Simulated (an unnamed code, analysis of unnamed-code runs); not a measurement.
# V_H (site 1) in BeH2 (Ibam), charge +1

Aim: the structure, spin and electronic states of V_H (site 1) in BeH2 (Ibam) with charge +1. The model is a cell of 72 host atoms with 1 H taken out.

Calculated with the unnamed code; plane-wave PAW DFT, PBEsol; relaxation and single points of a defect supercell at fixed charge in a uniform background.

## 1. Starting point

The cell holds 71 atoms: 24 Be and 47 H. Its edges and angles: a = 11.555 Å, b = 8.530 Å, c = 9.625 Å, α = 78.8°, β = 46.4°, γ = 54.8°. It derives from BeH2 (space group Ibam). Nearest the centre at fractional (0.751, 0.403, 0.338): Be12 at 1.43 Å, Be4 at 1.44 Å, H32 at 2.13 Å, H39 at 2.32 Å, H52 at 2.33 Å, H48 at 2.38 Å, H68 at 2.41 Å, H60 at 2.48 Å. The cell carries charge +1.

The host's dielectric constants go in as inputs: (3.63, 3.74, 3.59) for the electrons alone, (4.37, 5.16, 5.26) with the ions, from a response run on this crystal (DFPT, PBEsol) at that run's own cell.

The cell's shortest repeat is 8.0 Å.

## 2. Relaxation, PBEsol

Each atom starts 0.03 Å or so off its site in a random direction. Forces are taken at the zone centre alone. The cell holds 1 electron fewer than the neutral one, with a uniform background that keeps it neutral on the whole.

The input, qp1.relax_smeared/input.yaml:

```yaml
crystal:
  lattice:
    - [0.0, 8.75735955, 7.53777216]
    - [3.99332615, 0.0, 7.53777216]
    - [3.99332615, 8.75735955, 0.0]
  atoms:
    - { symbol: Be, position: [0.125, 0.625, 0.375] }
    - { symbol: Be, position: [0.375, 0.875, 0.625] }
    - { symbol: Be, position: [0.625, 0.125, 0.875] }
    - { symbol: Be, position: [0.875, 0.375, 0.125] }
    - { symbol: Be, position: [0.125, 0.625, 0.875] }
    - { symbol: Be, position: [0.375, 0.875, 0.125] }
    - { symbol: Be, position: [0.625, 0.125, 0.375] }
    - { symbol: Be, position: [0.875, 0.375, 0.625] }
    - { symbol: Be, position: [0.02468412, 0.47531588, 0.64340939] }
    - { symbol: Be, position: [0.27468412, 0.72531588, 0.89340939] }
    - { symbol: Be, position: [0.52468412, 0.97531588, 0.14340939] }
    - { symbol: Be, position: [0.77468412, 0.22531588, 0.39340939] }
    - { symbol: Be, position: [0.14340939, 0.35659061, 0.02468412] }
    - { symbol: Be, position: [0.39340939, 0.60659061, 0.27468412] }
    - { symbol: Be, position: [0.64340939, 0.85659061, 0.52468412] }
    - { symbol: Be, position: [0.89340939, 0.10659061, 0.77468412] }
    - { symbol: Be, position: [0.10659061, 0.89340939, 0.22531588] }
    - { symbol: Be, position: [0.35659061, 0.14340939, 0.47531588] }
    - { symbol: Be, position: [0.60659061, 0.39340939, 0.72531588] }
    - { symbol: Be, position: [0.85659061, 0.64340939, 0.97531588] }
    - { symbol: Be, position: [0.22531588, 0.77468412, 0.60659061] }
    - { symbol: Be, position: [0.47531588, 0.02468412, 0.85659061] }
    - { symbol: Be, position: [0.72531588, 0.27468412, 0.10659061] }
    - { symbol: Be, position: [0.97531588, 0.52468412, 0.35659061] }
    - { symbol: H, position: [0.16190418, 0.99209117, 0.24854513] }
    - { symbol: H, position: [0.41190418, 0.24209117, 0.49854513] }
    - { symbol: H, position: [0.66190418, 0.49209117, 0.74854513] }
    - { symbol: H, position: [0.91190418, 0.74209117, 0.99854513] }
    - { symbol: H, position: [0.00790883, 0.83809582, 0.40254049] }
    - { symbol: H, position: [0.25790883, 0.08809582, 0.65254049] }
    - { symbol: H, position: [0.50790883, 0.33809582, 0.90254049] }
    - { symbol: H, position: [0.75790883, 0.58809582, 0.15254049] }
    - { symbol: H, position: [0.24854513, 0.59745951, 0.66190418] }
    - { symbol: H, position: [0.49854513, 0.84745951, 0.91190418] }
    - { symbol: H, position: [0.74854513, 0.09745951, 0.16190418] }
    - { symbol: H, position: [0.99854513, 0.34745951, 0.41190418] }
    - { symbol: H, position: [0.09745951, 0.74854513, 0.99209117] }
    - { symbol: H, position: [0.34745951, 0.99854513, 0.24209117] }
    - { symbol: H, position: [0.59745951, 0.24854513, 0.49209117] }
    - { symbol: H, position: [0.84745951, 0.49854513, 0.74209117] }
    - { symbol: H, position: [0.21958051, 0.78041949, 0.46069034] }
    - { symbol: H, position: [0.46958051, 0.03041949, 0.71069034] }
    - { symbol: H, position: [0.71958051, 0.28041949, 0.96069034] }
    - { symbol: H, position: [0.96958051, 0.53041949, 0.21069034] }
    - { symbol: H, position: [0.21069034, 0.28930966, 0.46958051] }
    - { symbol: H, position: [0.46069034, 0.53930966, 0.71958051] }
    - { symbol: H, position: [0.71069034, 0.78930966, 0.96958051] }
    - { symbol: H, position: [0.96069034, 0.03930966, 0.21958051] }
    - { symbol: H, position: [0.03041949, 0.46958051, 0.78930966] }
    - { symbol: H, position: [0.28041949, 0.71958051, 0.03930966] }
    - { symbol: H, position: [0.53041949, 0.96958051, 0.28930966] }
    - { symbol: H, position: [0.78041949, 0.21958051, 0.53930966] }
    - { symbol: H, position: [0.03930966, 0.96069034, 0.78041949] }
    - { symbol: H, position: [0.28930966, 0.21069034, 0.03041949] }
    - { symbol: H, position: [0.53930966, 0.46069034, 0.28041949] }
    - { symbol: H, position: [0.78930966, 0.71069034, 0.53041949] }
    - { symbol: H, position: [0.15254049, 0.50145487, 0.25790883] }
    - { symbol: H, position: [0.40254049, 0.75145487, 0.50790883] }
    - { symbol: H, position: [0.65254049, 0.00145487, 0.75790883] }
    - { symbol: H, position: [0.90254049, 0.25145487, 0.00790883] }
    - { symbol: H, position: [0.00145487, 0.65254049, 0.58809582] }
    - { symbol: H, position: [0.25145487, 0.90254049, 0.83809582] }
    - { symbol: H, position: [0.50145487, 0.15254049, 0.08809582] }
    - { symbol: H, position: [0.75145487, 0.40254049, 0.33809582] }
    - { symbol: H, position: [0.24209117, 0.41190418, 0.84745951] }
    - { symbol: H, position: [0.49209117, 0.66190418, 0.09745951] }
    - { symbol: H, position: [0.74209117, 0.91190418, 0.34745951] }
    - { symbol: H, position: [0.99209117, 0.16190418, 0.59745951] }
    - { symbol: H, position: [0.08809582, 0.25790883, 0.00145487] }
    - { symbol: H, position: [0.33809582, 0.50790883, 0.25145487] }
    - { symbol: H, position: [0.58809582, 0.75790883, 0.50145487] }
    - { symbol: H, position: [0.83809582, 0.00790883, 0.75145487] }
  supercell: [1, 1, 1]
  defects: [{ vacancy: 63 }]
total_charge: 1
basis:
  ecutwfc: 420
  xc_grid: 2
hamiltonian:
  xc: pbesol
kpoints:
  mp_grid: { grid: [1, 1, 1] }
scf:
  occupations: { method: fermi_dirac, width: 0.01 }
  max_iter: 60
output:
  forces: true
  charged_corrections: { epsilon: [3.63, 3.74, 3.59], static_epsilon: [4.37, 5.16, 5.26] }
relax:
  f_tol: 0.01
  max_steps: 80
  random_displacement: { amplitude: 0.03, seed: 7 }
checkpoint:
  write: "../qp1.relax_smeared.run"
  compress: false
  write_wavefunctions: true
  write_every: 100000
```

Launch:

```bash
> dft run input.yaml --threads 4 --pin off --max-ram 7536MiB --backend cpu --events-out ev --progress --plain --runs-dir out
```

Numbers of over 12 decimals in the logs are rounded to 6 here.

The program printed:

```text
[... repeated set-up lines and file paths are left out, and long positions are rounded to six places ...]
Engine: dft, x86_64-unknown-linux-gnu
Pseudopotentials: kind: paw
Pseudopotential: Be, paw, valence charge 2, recommended cutoff 420 eV (normal), Be.paw
Pseudopotential: H, paw, valence charge 1, recommended cutoff 420 eV (normal), H.paw
Functional definition: PBEsol
  exchange = pbesol_x
  correlation = pbesol_c
Crystal: 71 atoms, lattice volume = 527.207 Å³
Basis set: ecut = 420 eV, 10305 PW (Γ), exchange–correlation on 160×120×144 points (8 copies of the dense FFT grid, shifted against one another)
Bands: 118, of which v1, the nominal top of the filled ones, is band 47 counted from 1 (46 counted from 0)
Symmetry: 1 space group operations
k-points: 1
Non-local potential: Be, projectors of the file, l = 0: 2, l = 1: 2, l = 2: 1
Non-local potential: H, projectors of the file, l = 0: 2, l = 1: 1
PAW form: soft (Blöchl's): semilocal exchange-correlation on the pseudo side does not see the compensation charge
PAW frozen core: Be, regenerated for the run's functional, and the local potential with it (the file was generated under x = pbe(κ = 0.804, μ = 0.219515), c = pbe(β = 0.066725))
PAW one-centre angular grid: Be, 110 points (default); XC on 64 Gauss nodes
PAW one-centre angular grid: H, 110 points (default); XC on 64 Gauss nodes
Initial density: superposition of atomic densities (neutral atoms scaled as one to the charged cell's electrons: chi_scale 0, normalization atom), corrected by the library's trained network
Initial wavefunctions: pseudopotential atomic-orbital guess
Functional: x = pbesol(κ = 0.804, μ = 0.123457), c = pbesol(β = 0.046)
SCF iter   1: F=—  HF=-2904.421614 eV  |F-HF|=—  |Δ(HF+E_count)|=         —  Δρ=8.70e-3  dr2=9.56e-1  ethr=1.77e-3  ⟨swp⟩=7.0  Hψ=708  notcnv=0  defer=28
preconditioner: auto → Resta (q_TF=auto, 2.047 Å⁻¹)  ε∞=2.7  [insulator: Δε(μ)=2.323 eV  Ē_g=11.873 eV  σ=0.010 eV  W_gap=1.00  n_scr=78 (ndim 8)  ℏωp=15.7 eV  f_vac=0.000  D(μ)=0.00/eV (n_scr^D=0)  ε∞_Penn≈2.7]
SCF iter   2: F=—  HF=-2904.181558 eV  |F-HF|=—  |Δ(HF+E_count)|=   2.40e-1  Δρ=4.73e-3  dr2=1.90e-1  ethr=1.02e-3  ⟨swp⟩=2.0  Hψ=137  notcnv=0  defer=43
SCF iter   3: F=—  HF=-2904.141154 eV  |F-HF|=—  |Δ(HF+E_count)|=   4.04e-2  Δρ=9.40e-4  dr2=6.11e-3  ethr=2.03e-4  ⟨swp⟩=2.0  Hψ=86  notcnv=0  defer=67
SCF iter   4: F=—  HF=-2904.142385 eV  |F-HF|=—  |Δ(HF+E_count)|=   1.23e-3  Δρ=1.61e-4  dr2=2.03e-4  ethr=6.51e-6  ⟨swp⟩=3.0  Hψ=101  notcnv=0  defer=67
SCF iter   5: F=—  HF=-2904.142639 eV  |F-HF|=—  |Δ(HF+E_count)|=   2.54e-4  Δρ=3.35e-5  dr2=8.56e-6  ethr=2.16e-7  ⟨swp⟩=2.0  Hψ=166  notcnv=0  defer=67
SCF iter   6: F=-2904.142650 eV  HF=-2904.142649 eV  |F-HF|=2.99e-7  |Δ(HF+E_count)|=   1.01e-5  Δρ=7.37e-6  dr2=4.27e-7  ethr=2.66e-9  ⟨swp⟩=4.0  Hψ=263  notcnv=0
SCF 1 converged in 6 iterations: F = -2904.142650 eV  dr2 = 4.27e-7
  greatest PAW one-centre occupation: 0.376 electrons in one spin orbital (limit 2), on the Be atom at site 12 (counted from 0), in its partial waves of l = 0
relax step   1: F+E_penalty+E_count = -2904.14264962 eV  Δ(F+E_penalty+E_count) = +0.000e0 eV  max|allowed force component| = 2.152e0 eV/Å  Δτ_max = 0.0000 Å  (6 SCF iters, dr2 threshold 2.50e-6 eV, accepted)
[... the SCF cycles and remarks between the steps are left out from here to the last step ...]
relax step   2: F+E_penalty+E_count = -2905.17239056 eV  Δ(F+E_penalty+E_count) = -1.030e0 eV  max|allowed force component| = 1.074e0 eV/Å  Δτ_max = 0.1947 Å  (5 SCF iters, dr2 threshold 1.00e-4 eV, accepted)
relax step   3: F+E_penalty+E_count = -2905.62962296 eV  Δ(F+E_penalty+E_count) = -4.572e-1 eV  max|allowed force component| = 6.642e-1 eV/Å  Δτ_max = 0.2000 Å  (6 SCF iters, dr2 threshold 7.21e-5 eV, accepted)
relax step   4: F+E_penalty+E_count = -2905.95940354 eV  Δ(F+E_penalty+E_count) = -3.298e-1 eV  max|allowed force component| = 2.886e-1 eV/Å  Δτ_max = 0.1952 Å  (6 SCF iters, dr2 threshold 1.00e-4 eV, accepted)
relax step   5: F+E_penalty+E_count = -2906.08501275 eV  Δ(F+E_penalty+E_count) = -1.256e-1 eV  max|allowed force component| = 2.600e-1 eV/Å  Δτ_max = 0.2000 Å  (6 SCF iters, dr2 threshold 1.57e-5 eV, accepted)
relax step   6: F+E_penalty+E_count = -2906.14199657 eV  Δ(F+E_penalty+E_count) = -5.698e-2 eV  max|allowed force component| = 1.172e-1 eV/Å  Δτ_max = 0.0749 Å  (5 SCF iters, dr2 threshold 1.28e-5 eV, accepted)
relax step   7: F+E_penalty+E_count = -2906.15235003 eV  Δ(F+E_penalty+E_count) = -1.035e-2 eV  max|allowed force component| = 1.957e-1 eV/Å  Δτ_max = 0.2000 Å  (6 SCF iters, dr2 threshold 2.79e-6 eV, accepted)
relax step   8: F+E_penalty+E_count = -2906.18262610 eV  Δ(F+E_penalty+E_count) = -3.028e-2 eV  max|allowed force component| = 7.444e-2 eV/Å  Δτ_max = 0.0600 Å  (5 SCF iters, dr2 threshold 7.78e-6 eV, accepted)
relax step   9: F+E_penalty+E_count = -2906.19356726 eV  Δ(F+E_penalty+E_count) = -1.094e-2 eV  max|allowed force component| = 4.499e-2 eV/Å  Δτ_max = 0.1043 Å  (5 SCF iters, dr2 threshold 8.02e-7 eV, accepted)
relax step  10: F+E_penalty+E_count = -2906.19929648 eV  Δ(F+E_penalty+E_count) = -5.729e-3 eV  max|allowed force component| = 1.691e-2 eV/Å  Δτ_max = 0.0545 Å  (5 SCF iters, dr2 threshold 2.93e-7 eV, accepted)
relax step  11: F+E_penalty+E_count = -2906.20022895 eV  Δ(F+E_penalty+E_count) = -9.325e-4 eV  max|allowed force component| = 1.140e-2 eV/Å  Δτ_max = 0.0180 Å  (5 SCF iters, accepted)
SCF iter   1: F=—  HF=-2906.201179 eV  |F-HF|=—  |Δ(HF+E_count)|=         —  Δρ=9.01e-4  dr2=2.52e-3  ethr=2.64e-5  ⟨swp⟩=5.0  Hψ=333  notcnv=0  defer=62
SCF iter   2: F=—  HF=-2906.200711 eV  |F-HF|=—  |Δ(HF+E_count)|=   4.68e-4  Δρ=4.67e-4  dr2=6.87e-4  ethr=2.68e-6  ⟨swp⟩=1.0  Hψ=136  notcnv=0  defer=66
SCF iter   3: F=—  HF=-2906.200543 eV  |F-HF|=—  |Δ(HF+E_count)|=   1.67e-4  Δρ=1.26e-5  dr2=6.61e-7  ethr=7.31e-7  ⟨swp⟩=2.0  Hψ=99  notcnv=0  defer=66
SCF iter   4: F=—  HF=-2906.200589 eV  |F-HF|=—  |Δ(HF+E_count)|=   4.59e-5  Δρ=4.19e-6  dr2=6.44e-8  ethr=1.06e-10  ⟨swp⟩=4.0  Hψ=260  notcnv=0
SCF iter   5: F=-2906.200589 eV  HF=-2906.200589 eV  |F-HF|=1.20e-9  |Δ(HF+E_count)|=   6.72e-8  Δρ=4.65e-7  dr2=1.41e-9  ethr=6.85e-11  ⟨swp⟩=2.0  Hψ=221  notcnv=0
SCF 12 converged in 5 iterations: F = -2906.200589 eV  dr2 = 1.41e-9
relax step  12: F+E_penalty+E_count = -2906.20058942 eV  Δ(F+E_penalty+E_count) = -3.605e-4 eV  max|allowed force component| = 8.738e-3 eV/Å  Δτ_max = 0.0132 Å  (5 SCF iters, accepted)
NSCF: frozen V_eff on 1 k-points
the band table was solved once a step of the walk had ended and its energy, with any forces and stress, was formed, with the checks that follow a solve (667 applications of the Hamiltonian). They found nothing against the state; [...]
SCF converged after 5 iterations
Free energy (F): -2906.200589 eV
Harris-Foulkes:  -2906.200589 eV  (|F-HF|=1.20e-9)
Internal energy: -2906.200589 eV  (E = F + TS)
E sigma→0 (E₀):  -2906.200589 eV
Fermi energy:    1.338720 eV
--- Per-component energies (eV) ---
  E_band       = -332.077607
  E_kinetic    = 1115.755859
  E_local      = -1053.830112  (includes V_loc(G=0)·N_el)
  E_nonlocal   = 182.793785
  E_hartree    = 250.341785
  E_xc         = -866.090000
  E_vxc        = -1013.859214  (∫ρ·V_xc dr)
  E_paw        = -1397.713946  (= ΣΔE_a)
  E_vpaw       = -63.560946  (= ΣTr[D̂ρ^β])
  E_aug_tail   = -0.060550  (compensation charges beyond the density's cutoff)
  E_ewald      = -1137.626163
  E_core_change = 0.228752  (= ΣΔE_core)
  E_smearing   = -0.000000  (= −TS)
  E_closure    = 0.000000  (closes the sum)
  E_deformation_potential = 9.030537  (in the stress; not in F)
  Σ components = -2906.200589   (vs F -2906.200589, Δ=0.00e0)
--- Forces (eV/Å), atoms counted from 1 ---
  atom   1  Be    -0.00032810     0.00068410    -0.00226151
  atom   2  Be    -0.00003355     0.00011124    -0.00031078
  [... 1 atom left out ...]
  atom   4  Be     0.00803013    -0.00521606     0.00638883
  [... 7 atoms left out ...]
  atom  12  Be    -0.00072940    -0.00873787    -0.00692268
  [... 19 atoms left out ...]
  atom  32  H     -0.00249499     0.00121571     0.00064474
  [... 6 atoms left out ...]
  atom  39  H     -0.00236490     0.00553872     0.00258542
  [... 6 atoms left out ...]
  atom  46  H     -0.00139430    -0.00027194    -0.00005713
  [... 1 atom left out ...]
  atom  48  H      0.00137774     0.00029654    -0.00063703
  [... 3 atoms left out ...]
  atom  52  H      0.00503222     0.00201324     0.00117301
  [... 7 atoms left out ...]
  atom  60  H     -0.00333397    -0.00147509    -0.00633109
  [... 7 atoms left out ...]
  atom  68  H      0.00015126     0.00143557    -0.00029452
  [... 1 atom left out ...]
  atom  70  H      0.00121789     0.00005057    -0.00091157
  [... 1 atom left out ...]
  max |Σ_I F_I| component: 1.03e-5 eV/Å
--- Charged-cell corrections in eV (Makov–Payne, q = +1.000 e, ε = [4.370, 5.160, 5.260]) ---
  F (periodic)     = -2906.200589  (uncorrected; the corrections below are reported, never added to it)
  E_corr1          = +0.519439  (monopole, q²α_M/2ε̄L, of the cell on which ε is isotropic)
  F Makov-Payne    = -2905.681150  (F + E_corr1; no measured alignment; for a localised charge, not one spread in a band: unchecked)
  no potential alignment in this run, which stands beside a crystal: run the host's input off dft write-host-input, and read the two finished runs by dft place-levels (neither reads a slab, a wire or a sheet, whose cell leaves a vacuum)
--- Band table (eV) ---
  k-point 0: bands = ["-8.1725", "-7.0240", "-6.6152", "-6.4726", [... 110 left out ...] "12.1437", "12.2354", "12.3854", "12.5098"]
--- Relaxed structure (12 steps of the walk, 12 accepted, 0 SCFs on fresh bases) ---
  F+E_penalty+E_count = -2906.20058942 eV   max|allowed force component| = 8.738e-3 eV/Å
  atoms:
    - { symbol: Be, position: [0.103903, 0.642829, 0.387953] }
    - { symbol: Be, position: [0.378257, 0.870263, 0.618473] }
    [... 1 atom left out ...]
    - { symbol: Be, position: [0.925598, 0.389288, 0.011174] }
    [... 7 atoms left out ...]
    - { symbol: Be, position: [0.806723, 0.112328, 0.431449] }
    [... 19 atoms left out ...]
    - { symbol: H, position: [0.758317, 0.596056, 0.148447] }
    [... 6 atoms left out ...]
    - { symbol: H, position: [0.614786, 0.216322, 0.504707] }
    [... 6 atoms left out ...]
    - { symbol: H, position: [0.472901, 0.534586, 0.705819] }
    [... 1 atom left out ...]
    - { symbol: H, position: [0.970623, 0.061238, 0.215007] }
    [... 3 atoms left out ...]
    - { symbol: H, position: [0.798426, 0.223300, 0.533097] }
    [... 7 atoms left out ...]
    - { symbol: H, position: [0.892963, 0.261821, -0.004265] }
    [... 7 atoms left out ...]
    - { symbol: H, position: [0.081950, 0.262506, 0.002295] }
    [... 1 atom left out ...]
    - { symbol: H, position: [0.592035, 0.753367, 0.489607] }
    [... 1 atom left out ...]
```

Wall time 11 s (4 threads of AMD EPYC 9R45, shared host); peak memory 0.75 GiB; 37 s of CPU time.

The steps of the relaxation:

```
step  energy less that of the first step (eV)  largest force component (eV/Å)
   1                                   0.0000                          2.1523
   2                                  -1.0297                          1.0741
   3                                  -1.4870                          0.6642
   4                                  -1.8168                          0.2886
   5                                  -1.9424                          0.2600
   6                                  -1.9993                          0.1172
   7                                  -2.0097                          0.1957
   8                                  -2.0400                          0.0744
   9                                  -2.0509                          0.0450
  10                                  -2.0566                          0.0169
  11                                  -2.0576                          0.0114
  12                                  -2.0579                          0.0087
```

The atoms that moved most (Å, from the sites as typed, ahead of the random displacement, the mean shift of all atoms taken out):

```
atom      dx      dy      dz  length
Be12  -0.301   0.616  -0.610   0.918
 Be4  -0.399  -0.551   0.489   0.838
 H29   0.097  -0.297   0.018   0.313
 H39  -0.080   0.264  -0.112   0.298
 H69   0.140  -0.224   0.120   0.290
 H48   0.068   0.049   0.240   0.255
Be20   0.182  -0.037   0.125   0.224
 H43   0.013  -0.001  -0.222   0.222
```

The largest force component ends at 0.0087 eV/Å, within the tolerance of 0.01 eV/Å. The energy fell by 2.06 eV, counted from the randomly displaced start.

The atoms nearest to the centre after the run:

```
atom  distance (Å)
 H32         2.201
 H48         2.235
 Be4         2.260
Be12         2.334
 H52         2.343
 H68         2.382
 H46         2.411
 H39         2.449
 H70         2.472
```

(Part 1 of 2 ends here.)

[Logs are printed without paths, hosts, clocks, repeated set-up lines and the standing remarks that a program may print on its own settings, such as how far it seeks lower states.]

[Hosts, paths, dates, database ids (printed as entryN), source tags and the programs' standing remarks are cut or masked in the printed files.]

[A defect's name tells the site on which it was built; relaxed atoms can leave that site.]

[For some hosts the program warned that the k-mesh of the response run may be too coarse for force constants and the static dielectric constant; such warnings are not shown here.]
